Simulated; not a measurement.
## Si2W (I4/mmm): pressure against volume, fitted and tested on a withheld row

System: Si2W (I4/mmm), 2 Si and 1 W in the cell. From the study “Si2W (I4/mmm): zone-centre modes under pressure”.

Method: DFT PBEsol, scalar-relativistic, plane waves, PAW; PAW set soft_1. Settings shared by all rows: cutoff 420 eV. Spin-orbit coupling is left out, which can matter for the heavy elements here. The PAW files were made for PBE; the program adapts parts of them to the functional of the run, but their partial waves stay those of PBE, an approximation that was not tested in this session. Only the zone centre was solved, so an instability at another wavevector cannot show here.

Each row is one cell with its response, relaxed at fixed volume as far as symmetry leaves anything free; energies are extrapolated to zero smearing, and E0 is that at rest; shape and atoms are relaxed in each cell where symmetry leaves them free; all runs use 20×20×20 k points and Methfessel-Paxton smearing of 0.2 eV.

Results; the value marked ? is withheld:

| volume (Å³/atom) | pressure (GPa) |
| --- | --- |
| 12.027 | 30.66 |
| 12.295 | 23.16 |
| 12.562 | 16.41 |
| 12.829 | ? |
| 13.096 | 4.90 |
| 13.23 | 2.38 |
| 13.364 | 0.00 |
| 13.631 | -4.40 |
| 13.898 | -8.35 |
| 14.166 | -11.89 |

Q: Choose a law, fit it, and give the withheld pressure (volume = 12.829 Å³/atom).

**Law.** The bulk modulus is B = −dP/d ln V, and it changes with volume, so the pressure is fitted as a parabola in u = ln(V/13.23). In symbols, P = c0 + c1 u + c2 u², with pressure in GPa.

**Fit.** Least squares on 9 rows gives c0 = 2.3689, c1 = -244.625 and c2 = 539.686.

| volume (Å³/atom) | u | computed | fit | computed − fit |
| --- | --- | --- | --- | --- |
| 12.027 | -0.095333 | 30.66 | 30.595 | 0.065 |
| 12.295 | -0.073294 | 23.16 | 23.198 | -0.038 |
| 12.562 | -0.051811 | 16.41 | 16.492 | -0.082 |
| 13.096 | -0.01018 | 4.90 | 4.915 | -0.015 |
| 13.23 | 0 | 2.38 | 2.369 | 0.011 |
| 13.364 | 0.010078 | 0.00 | -0.042 | 0.042 |
| 13.631 | 0.02986 | -4.40 | -4.454 | 0.054 |
| 13.898 | 0.049258 | -8.35 | -8.371 | 0.021 |
| 14.166 | 0.068358 | -11.89 | -11.831 | -0.059 |

At V = 13.23, where u = 0, the slope gives B = −dP/d ln V = 245 GPa. The fit crosses zero pressure at u = 0.0099, V = 13.36 Å³/atom.

**Prediction.** At volume = 12.829 Å³/atom, u = -0.030779, so the law predicts 10.409 GPa. The computed value is 10.34 GPa, 0.069 below the prediction (0.7 % of it). The row lies between fitted rows, so this is an interpolation. The miss is 1.4 times the rms residual of the fit, 0.049.

Measured cost of this study's runs, whether or not they are used above (PBEsol, Si2W, 3 atoms, cutoff 420 eV), all on 4 threads of AMD EPYC 9B14 (Zen 4), shared host:

| run | k-mesh | runs | wall time |
| --- | --- | --- | --- |
| cell relaxation | 18×18×18 | 1 | 13 s |
| cell relaxation | 20×20×20 | 10 | 13 to 18 s each |
| DFPT phonons | 20×20×20 | 10 | 54 to 56 s each |

[Hosts, paths, dates, database ids (printed as entryN), source tags and the programs' standing remarks are cut or masked in the printed files.]
